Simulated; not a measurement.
# LuAl (Pbcm) as a reference phase

Aim: the relaxed structure and energy per atom of LuAl (Pbcm), a reference for formation energies.

Program: an electronic-structure code. Level of theory: plane-wave PAW DFT, PBEsol; relaxation of a reference phase for chemical potentials; PAW set soft_1. Results are calculated unless marked as measured.

## 1. The structure

The structure is orthorhombic, space group Pbcm (No. 57). Conventional cell: a = 5.718 Å, b = 11.133 Å, c = 5.493 Å, α = 90.00°, β = 90.00°, γ = 90.00°. Nearest to Lu lie 6 Al at 2.97 to 3.23 Å and 3 Lu at 3.28 to 3.29 Å. Nearest to Lu lie 8 Al at 2.98 to 3.32 Å and 3 Lu at 3.29 to 3.31 Å. Nearest to Al lie 4 Al at 2.69 to 2.75 Å and 6 Lu at 3.13 to 3.32 Å. Nearest to Al lie 2 Al at 2.69 Å and 8 Lu at 2.97 to 3.23 Å. Farther neighbours are not listed.

## 2. Reference phase

Cell and atoms are relaxed together, until forces and stress fall under their thresholds.

pbesol/input.yaml

```yaml
crystal:
  lattice:
    - [5.717934, 0.0, 0.0]
    - [0.0, 11.1331253, 0.0]
    - [0.0, 0.0, 5.4925122]
  atoms:
    - { symbol: Lu, position: [0.39549437, 0.33070574, 0.75] }
    - { symbol: Lu, position: [0.60450563, 0.66929426, 0.25] }
    - { symbol: Lu, position: [0.39549437, 0.16929426, 0.25] }
    - { symbol: Lu, position: [0.60450563, 0.83070574, 0.75] }
    - { symbol: Lu, position: [0.15868857, 0.0173932, 0.75] }
    - { symbol: Lu, position: [0.84131143, 0.9826068, 0.25] }
    - { symbol: Lu, position: [0.15868857, 0.4826068, 0.25] }
    - { symbol: Lu, position: [0.84131143, 0.5173932, 0.75] }
    - { symbol: Al, position: [0.92938226, 0.25, 0.5] }
    - { symbol: Al, position: [0.07061774, 0.75, 0.0] }
    - { symbol: Al, position: [0.07061774, 0.75, 0.5] }
    - { symbol: Al, position: [0.92938226, 0.25, 0.0] }
    - { symbol: Al, position: [0.65656277, 0.09638804, 0.75] }
    - { symbol: Al, position: [0.34343723, 0.90361196, 0.25] }
    - { symbol: Al, position: [0.65656277, 0.40361196, 0.25] }
    - { symbol: Al, position: [0.34343723, 0.59638804, 0.75] }
basis:
  ecutwfc: 420
  xc_grid: 2
hamiltonian:
  xc: pbesol
  pseudopotentials: { kind: paw, paw: { folder: soft_1 }, xc_functional: pbe }
kpoints:
  mp_grid: { grid: [7, 4, 7] }
scf:
  occupations: { method: fermi_dirac, width: 0.05 }
  max_iter: 150
output:
  forces: true
  stress: true
relax:
  f_tol: 0.01
  max_steps: 60
  cell: {}
checkpoint:
  write: "../pbesol.run"
  compress: false
  write_wavefunctions: false
  write_every: 100000
```

Started as:

```bash
dft run input.yaml --threads 4 --pin off --max-ram 6594MiB --backend cpu --events-out ev --progress --plain --runs-dir out
```

Numbers of over 12 decimals in the logs are rounded to 6 here.

What it wrote:

```text
[... repeated set-up lines and file paths are left out, and long positions are rounded to six places ...]
Engine: dft, aarch64-unknown-linux-gnu
Pseudopotentials: kind: paw
Pseudopotential: Lu, paw, valence charge 25, recommended cutoff 420 eV (normal), soft_1/Lu.paw
Pseudopotential: Al, paw, valence charge 3, recommended cutoff 420 eV (normal), soft_1/Al.paw
Functional definition: PBEsol
  exchange = pbesol_x
  correlation = pbesol_c
Crystal: 16 atoms, lattice volume = 349.645 Å³
Basis set: ecut = 420 eV, 6837 PW (Γ), exchange–correlation on 80×150×80 points (8 copies of the dense FFT grid, shifted against one another)
Bands: 135, of which v1, the nominal top of the filled ones, is band 112 counted from 1 (111 counted from 0)
Symmetry: 8 space group operations
Space group: Pbcm (ITA 57), of the structure as read, at distance tolerance 7.0e-5 Å
k-points: 48 of 196
Non-local potential: Lu, projectors of the file, l = 0: 3, l = 1: 2, l = 2: 2, l = 3: 3
Non-local potential: Al, projectors of the file, l = 0: 2, l = 1: 2, l = 2: 1
PAW form: soft (Blöchl's): semilocal exchange-correlation on the pseudo side does not see the compensation charge
PAW frozen core: Lu, regenerated for the run's functional, and the local potential with it (the file was generated under x = pbe(κ = 0.804, μ = 0.219515), c = pbe(β = 0.066725))
PAW frozen core: Al, regenerated for the run's functional, and the local potential with it (the file was generated under x = pbe(κ = 0.804, μ = 0.219515), c = pbe(β = 0.066725))
PAW one-centre angular grid: Lu, 590 points (default); XC on 64 Gauss nodes
PAW one-centre angular grid: Al, 110 points (default); XC on 64 Gauss nodes
Initial density: superposition of atomic densities (chi_scale 0.1, normalization cell, long waves kept (reshape's long-wave potential 0.00 eV rms))
Initial wavefunctions: pseudopotential atomic-orbital guess
Functional: x = pbesol(κ = 0.804, μ = 0.123457), c = pbesol(β = 0.046)
SCF iter   1: F=—  HF=-121100.676486 eV  |F-HF|=—  |Δ(HF+E_count)|=         —  Δρ=2.52e-2  dr2=3.12e0  ethr=3.10e-3  ⟨swp⟩=8.8  Hψ=31729  notcnv=0  defer=84
preconditioner: auto → Kerker (q_TF=auto, 2.533 Å⁻¹)  [metal: Δε(μ)=0.007 eV  Ē_g=10.987 eV  σ=0.050 eV  W_gap=0.03  n_scr=92 (ndim 8)  ℏωp=28.6 eV  f_vac=0.000  D(μ)=11.00/eV (n_scr^D=76)]
SCF iter   2: F=—  HF=-121099.991000 eV  |F-HF|=—  |Δ(HF+E_count)|=   6.85e-1  Δρ=1.53e-2  dr2=1.16e0  ethr=1.39e-3  ⟨swp⟩=3.9  Hψ=14316  notcnv=0  defer=447
SCF iter   3: F=—  HF=-121099.953739 eV  |F-HF|=—  |Δ(HF+E_count)|=   3.73e-2  Δρ=9.93e-3  dr2=4.13e-1  ethr=5.18e-4  ⟨swp⟩=4.6  Hψ=16763  notcnv=0  defer=435
SCF iter   4: F=—  HF=-121099.569330 eV  |F-HF|=—  |Δ(HF+E_count)|=   3.84e-1  Δρ=4.17e-3  dr2=4.31e-2  ethr=1.85e-4  ⟨swp⟩=4.4  Hψ=16974  notcnv=0  defer=435
SCF iter   5: F=—  HF=-121099.559506 eV  |F-HF|=—  |Δ(HF+E_count)|=   9.82e-3  Δρ=1.65e-3  dr2=7.72e-3  ethr=1.93e-5  ⟨swp⟩=2.2  Hψ=12955  notcnv=0  defer=429
SCF iter   6: F=—  HF=-121099.560398 eV  |F-HF|=—  |Δ(HF+E_count)|=   8.92e-4  Δρ=3.74e-4  dr2=3.40e-4  ethr=3.45e-6  ⟨swp⟩=2.9  Hψ=14616  notcnv=0  defer=429
SCF iter   7: F=—  HF=-121099.561090 eV  |F-HF|=—  |Δ(HF+E_count)|=   6.91e-4  Δρ=2.04e-4  dr2=1.14e-4  ethr=1.52e-7  ⟨swp⟩=3.0  Hψ=15994  notcnv=0  defer=429
SCF iter   8: F=—  HF=-121099.560956 eV  |F-HF|=—  |Δ(HF+E_count)|=   1.33e-4  Δρ=8.71e-5  dr2=2.18e-5  ethr=5.07e-8  ⟨swp⟩=3.0  Hψ=14350  notcnv=0  defer=429
SCF iter   9: F=—  HF=-121099.560467 eV  |F-HF|=—  |Δ(HF+E_count)|=   4.89e-4  Δρ=1.90e-5  dr2=1.43e-6  ethr=9.75e-9  ⟨swp⟩=3.6  Hψ=16630  notcnv=0  defer=429
SCF iter  10: F=—  HF=-121099.560467 eV  |F-HF|=—  |Δ(HF+E_count)|=   6.81e-8  Δρ=6.62e-6  dr2=1.82e-7  ethr=6.37e-10  ⟨swp⟩=3.0  Hψ=12163  notcnv=0  defer=429
SCF iter  11: F=-121099.560467 eV  HF=-121099.560467 eV  |F-HF|=3.73e-9  |Δ(HF+E_count)|=   4.07e-8  Δρ=1.33e-6  dr2=5.37e-9  ethr=4.46e-11  ⟨swp⟩=6.6  Hψ=34117  notcnv=0
SCF 1 converged in 11 iterations: F = -121099.560467 eV  dr2 = 5.37e-9
  greatest PAW one-centre occupation: 0.998 electrons in one spin orbital (limit 2), on the Lu atom at site 3 (counted from 0), in its partial waves of l = 0
relax step   1: F+E_penalty+E_count = -121099.56046729 eV  Δ(F+E_penalty+E_count) = +0.000e0 eV  max|allowed force component| = 8.977e-2 eV/Å  Δτ_max = 0.0000 Å  P = -1.625 GPa  Ω = 349.645 Å³  (11 SCF iters, dr2 threshold 1.00e-7 eV, accepted)
[... the SCF cycles and remarks between the steps are left out from here to the last step ...]
relax step   2: F+E_penalty+E_count = -121099.57560378 eV  Δ(F+E_penalty+E_count) = -1.514e-2 eV  max|allowed force component| = 1.075e-1 eV/Å  Δτ_max = 0.0364 Å  P = +1.446 GPa  Ω = 335.404 Å³  energy of the carried Pulay correction = +4.232e-3 eV  (6 SCF iters, dr2 threshold 1.60e-6 eV, accepted)
relax step   3: F+E_penalty+E_count = -121099.60950699 eV  Δ(F+E_penalty+E_count) = -3.390e-2 eV  max|allowed force component| = 4.986e-3 eV/Å  Δτ_max = 0.0219 Å  P = -0.054 GPa  Ω = 341.814 Å³  energy of the carried Pulay correction = +2.306e-3 eV  (7 SCF iters, dr2 threshold 1.60e-6 eV, accepted)
relax step   4: F+E_penalty+E_count = -121099.60966663 eV  Δ(F+E_penalty+E_count) = -1.596e-4 eV  max|allowed force component| = 2.436e-3 eV/Å  Δτ_max = 0.0010 Å  P = -0.005 GPa  Ω = 341.591 Å³  energy of the carried Pulay correction = +2.372e-3 eV  (5 SCF iters, dr2 threshold 2.04e-8 eV, accepted)
Initial wavefunctions: pseudopotential atomic-orbital guess (no wavefunctions were taken with the density)
iter 1 solved again at ethr=3.21e-7 eV; its pass at ethr=3.10e-3 eV (dr2=7.19e-4 eV) is discarded
SCF iter   1: F=—  HF=-121099.607961 eV  |F-HF|=—  |Δ(HF+E_count)|=         —  Δρ=2.31e-5  dr2=3.18e-7  ethr=3.21e-7  ⟨swp⟩=5.4  Hψ=63511  notcnv=0
eigensolver tolerance schedule: the retry pair's looser diagonalisation over-reported the residual by 2257.87 of it (diagonalisation noise at 0.31 of the residual, at the tolerance the schedule requests for it); [...]
SCF iter   2: F=—  HF=-121099.607465 eV  |F-HF|=—  |Δ(HF+E_count)|=   4.96e-4  Δρ=1.80e-5  dr2=6.08e-7  ethr=1.42e-10  ⟨swp⟩=4.1  Hψ=22642  notcnv=0
SCF iter   3: F=—  HF=-121099.607465 eV  |F-HF|=—  |Δ(HF+E_count)|=   1.58e-7  Δρ=8.77e-6  dr2=8.29e-8  ethr=1.42e-10  ⟨swp⟩=3.0  Hψ=14547  notcnv=0
SCF iter   4: F=—  HF=-121099.607465 eV  |F-HF|=—  |Δ(HF+E_count)|=   8.57e-9  Δρ=2.62e-6  dr2=9.49e-9  ethr=3.70e-11  ⟨swp⟩=2.0  Hψ=11879  notcnv=0
SCF iter   5: F=—  HF=-121099.607465 eV  |F-HF|=—  |Δ(HF+E_count)|=   3.06e-9  Δρ=4.77e-7  dr2=2.31e-10  ethr=4.24e-12  ⟨swp⟩=2.3  Hψ=12008  notcnv=0
SCF iter   6: F=-121099.607465 eV  HF=-121099.607465 eV  |F-HF|=0.00e0  |Δ(HF+E_count)|=  2.33e-10  Δρ=1.10e-7  dr2=3.05e-11  ethr=1.00e-12  ⟨swp⟩=7.1  Hψ=38192  notcnv=0
SCF 5 converged in 6 iterations: F = -121099.607465 eV  dr2 = 3.05e-11
relax step   5: F+E_penalty+E_count = -121099.60746488 eV  Δ(F+E_penalty+E_count) = +2.202e-3 eV  max|allowed force component| = 2.491e-3 eV/Å  Δτ_max = 0.0000 Å  P = -0.012 GPa  Ω = 341.591 Å³  stress off target by 2.06e-2 GPa  SCF on the basis re-selected at this cell (its energy is not comparable with the rows above)  (6 SCF iters)
basis re-selected at this cell: Δ(F+E_penalty+E_count) = +2.202e-3 eV, ΔP = -0.007 GPa vs the last step (what re-selecting the basis moved, of the pressure what is left beyond the Pulay correction that the steps carried, after the strain that the cell walked [...]
SCF converged after 6 iterations
Free energy (F): -121099.607465 eV
Harris-Foulkes:  -121099.607465 eV  (|F-HF|=0.00e0)
Internal energy: -121099.507246 eV  (E = F + TS)
E sigma→0 (E₀):  -121099.557355 eV
Entropy (-TS):   -0.100219 eV (-6.264 meV/atom)
Fermi energy:    12.142192 eV
--- Per-component energies (eV) ---
  E_band       = -125.440141
  E_kinetic    = 3537.458927
  E_local      = -61287.444819  (includes V_loc(G=0)·N_el)
  E_nonlocal   = 5559.846910
  E_hartree    = 26070.253492
  E_xc         = -1953.217686
  E_vxc        = -2256.000313  (∫ρ·V_xc dr)
  E_paw        = -62055.681038  (= ΣΔE_a)
  E_vpaw       = 2180.191848  (= ΣTr[D̂ρ^β])
  E_aug_tail   = -0.000152  (compensation charges beyond the density's cutoff)
  E_ewald      = -30980.411070
  E_core_change = 9.688190  (= ΣΔE_core)
  E_smearing   = -0.100219  (= −TS)
  E_closure    = -0.000000  (closes the sum)
  Σ components = -121099.607465   (vs F -121099.607465, Δ=0.00e0)
--- Forces (eV/Å), atoms counted from 1 ---
  atom   1  Lu     0.00249130     0.00034573     0.00000000
  atom   2  Lu    -0.00249130    -0.00034573     0.00000000
  atom   3  Lu     0.00249130    -0.00034573     0.00000000
  atom   4  Lu    -0.00249130     0.00034573     0.00000000
  atom   5  Lu     0.00051717     0.00147171     0.00000000
  atom   6  Lu    -0.00051717    -0.00147171     0.00000000
  atom   7  Lu     0.00051717    -0.00147171     0.00000000
  atom   8  Lu    -0.00051717     0.00147171     0.00000000
  atom   9  Al    -0.00172852     0.00000000     0.00000000
  atom  10  Al     0.00172852     0.00000000     0.00000000
  atom  11  Al     0.00172852     0.00000000     0.00000000
  atom  12  Al    -0.00172852     0.00000000     0.00000000
  atom  13  Al     0.00045875     0.00035026     0.00000000
  atom  14  Al    -0.00045875    -0.00035026     0.00000000
  atom  15  Al     0.00045875    -0.00035026     0.00000000
  atom  16  Al    -0.00045875     0.00035026     0.00000000
  max |Σ_I F_I| component: 6.51e-19 eV/Å
--- Stress (GPa, compression-positive) ---
       -0.010293       0.000000       0.000000
        0.000000      -0.005629       0.000000
        0.000000       0.000000      -0.020596
  P = ⅓ Tr σ = -0.0122 GPa (-0.122 kbar)
--- Relaxed structure (4 steps of the walk, 4 accepted, 1 SCFs on fresh bases) ---
  F+E_penalty+E_count = -121099.60746488 eV   max|allowed force component| = 2.491e-3 eV/Å   (the final SCF, on the basis selected at the relaxed cell)
  cell:  # Å, volume = 341.5910 Å³
    - [5.680285, 0.0, 0.0]
    - [0.0, 11.053322, 0.0]
    - [0.0, 0.0, 5.440558]
  atoms:
    - { symbol: Lu, position: [0.397352, 0.330278, 0.75] }
    - { symbol: Lu, position: [0.602648, 0.669722, 0.250000] }
    - { symbol: Lu, position: [0.397352, 0.169722, 0.250000] }
    - { symbol: Lu, position: [0.602648, 0.830278, 0.75] }
    - { symbol: Lu, position: [0.158597, 0.017493, 0.75] }
    - { symbol: Lu, position: [0.841403, 0.982507, 0.250000] }
    - { symbol: Lu, position: [0.158597, 0.482507, 0.250000] }
    - { symbol: Lu, position: [0.841403, 0.517493, 0.75] }
    - { symbol: Al, position: [0.931441, 0.25, 0.500000] }
    - { symbol: Al, position: [0.068559, 0.750000, 0] }
    - { symbol: Al, position: [0.068559, 0.750000, 0.500000] }
    - { symbol: Al, position: [0.931441, 0.25, 0] }
    - { symbol: Al, position: [0.655535, 0.095133, 0.75] }
    - { symbol: Al, position: [0.344465, 0.904867, 0.250000] }
    - { symbol: Al, position: [0.655535, 0.404867, 0.250000] }
    - { symbol: Al, position: [0.344465, 0.595133, 0.75] }
```

Run time: 3.5 min. Hardware: 4 threads of Arm Neoverse V1, shared host; peak memory 2.2 GiB; 14 min of CPU time.

The steps of the relaxation:

```csv
step,energy less that of the first step (eV),largest force component (eV/Å),pressure (GPa),volume (Å³)
1,0.0000,0.0898,-1.62,349.64
2,-0.0151,0.1075,1.45,335.40
3,-0.0490,0.0050,-0.05,341.81
4,-0.0492,0.0024,-0.01,341.59
5*,-0.0470,0.0025,-0.01,341.59
```

Relaxation steps marked * repeat the geometry before them on a plane-wave basis chosen anew for their cell, so energy and pressure can jump there.

Forces are held to the 8 operations that the run works with; a distortion that breaks them can't arise in this run.

```csv
"conventional cell, symmetrised",before,after,change
a (Å),5.718,5.680,-0.7 %
b (Å),11.133,11.053,-0.7 %
c (Å),5.493,5.441,-0.9 %
volume (Å³/atom),21.85,21.35,-2.3 %
```

The atoms that moved most (Å, as changes of fractional coordinates times the final cell):

```csv
atom,dx,dy,dz,length
Al15,-0.006,0.014,0.000,0.015
Al13,-0.006,-0.014,0.000,0.015
Al16,0.006,-0.014,0.000,0.015
Al14,0.006,0.014,0.000,0.015
Al10,-0.012,0.000,0.000,0.012
Al11,-0.012,0.000,0.000,0.012
Al9,0.012,0.000,0.000,0.012
Al12,0.012,0.000,0.000,0.012
```

Final coordinates:

```xyz
16
Lattice="5.6803 0.0000 0.0000 0.0000 11.0533 0.0000 0.0000 0.0000 5.4406" Properties=species:S:1:pos:R:3 pbc="T T T"
Lu    2.2571    3.6507    4.0804
Lu    3.4232    7.4026    1.3601
Lu    2.2571    1.8760    1.3601
Lu    3.4232    9.1773    4.0804
Lu    0.9009    0.1934    4.0804
Lu    4.7794   10.8600    1.3601
Lu    0.9009    5.3333    1.3601
Lu    4.7794    5.7200    4.0804
Al    5.2908    2.7633    2.7203
Al    0.3894    8.2900    0.0000
Al    0.3894    8.2900    2.7203
Al    5.2908    2.7633    0.0000
Al    3.7236    1.0515    4.0804
Al    1.9567   10.0018    1.3601
Al    3.7236    4.4751    1.3601
Al    1.9567    6.5782    4.0804
```

Numbers from this step:

```yaml
energy_per_atom_on_the_program_s_zero: -7568.7223 eV
```

The relaxation ends with a largest force component of 0.0025 eV/Å and a pressure of -0.01 GPa.

## 3. Outcome

```json
{
  "formation energy from Lu (hcp) and Al (fcc)": "-0.394 eV/atom",
  "volume per atom, start and end": "21.85 and 21.35 Å³",
  "cell vectors at the end, lengths": "5.680, 11.053, 5.441 Å"
}
```

**Reading.** The cell shrank by 2.3 % in volume. First to last step the energy falls by 0.047 eV, across changes of basis; the largest move, 0.015 Å, is that of Al15 and 3 other atoms alike. The energy per atom is on the program's own zero and has a meaning only in differences between runs alike.

[Logs are printed without paths, hosts, clocks, repeated set-up lines and the standing remarks that a program may print on its own settings, such as how far it seeks lower states.]

[Elemental Th, Pa, Ac and Ra were run at their measured lattice, without relaxation.]

[Hosts, paths, dates, database ids (printed as entryN), source tags and the programs' standing remarks are cut or masked in the printed files.]
